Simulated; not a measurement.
Records of electronic-structure calculations.

How BeTe (F-43m) expands on warming. Symmetry: F-43m, No. 216, cubic system. Conventional cell: a = 5.581 Å, b = 5.581 Å, c = 5.581 Å, α = 90.00°, β = 90.00°, γ = 90.00°. Be has 4 Te at 2.42 Å nearest. Te has 4 Be at 2.42 Å nearest. Farther neighbours and most contacts between anions are not listed. The calculation used DFT PBE+D3(BJ), scalar-relativistic, plane waves, PAW, with cutoff 487.2 eV, 8×8×8 k-mesh, fixed occupations, highest temperature 800 K, 4×4×4 q-mesh in one of its runs. The settings of these figures are PBE+D3(BJ), 487.2 eV, k 8×8×8, q 4×4×4. The volume expansion coefficient at 298 K is 22.32 1e-6/K and the C_P at 298 K is 20.56 J/mol-atom/K. The entropy at 298 K is 26.15 J/mol-atom/K. The isothermal bulk modulus at 298 K is 59.42 GPa. The Grüneisen parameter at 298 K is 0.8587, the volume at 298 K is 21.98 Å³/atom and the principal linear expansion coefficients at 298 K are 7.44, 7.44, 7.44 1e-6/K. It took 4 runs, 6.2 min in all on 4 threads of Arm Neoverse V2, shared host (the runs of this entry). Near room temperature BeTe expands by 22.3 × 10⁻⁶/K in volume by PBE+D3(BJ), with C_P = 20.6 J/(mol K) per mole of atoms and B_T = 59.4 GPa. C_P at room temperature is 82 % of the classical 3R an atom, so the stiffest modes are still partly frozen out. The database entry behind the starting cell differs from later determinations by our own check (an axis about 1.5 % short against later determinations). The program's warnings: phonon interpolation lacks quadrupole term and thermal expansion settings.

```xyz
2
Lattice="0.0000 2.7905 2.7905 2.7905 0.0000 2.7905 2.7905 2.7905 0.0000" Properties=species:S:1:pos:R:3 pbc="T T T"
Be    0.0000    0.0000    0.0000
Te    1.3952    1.3952    1.3952
```

[Logs are printed without paths, hosts, clocks, repeated set-up lines and the standing remarks that a program may print on its own settings, such as how far it seeks lower states.]

[Hosts, paths, dates, database ids (printed as entryN), source tags and the programs' standing remarks are cut or masked in the printed files.]

[A step with changed settings may run another functional than the one named; its input shows which.]
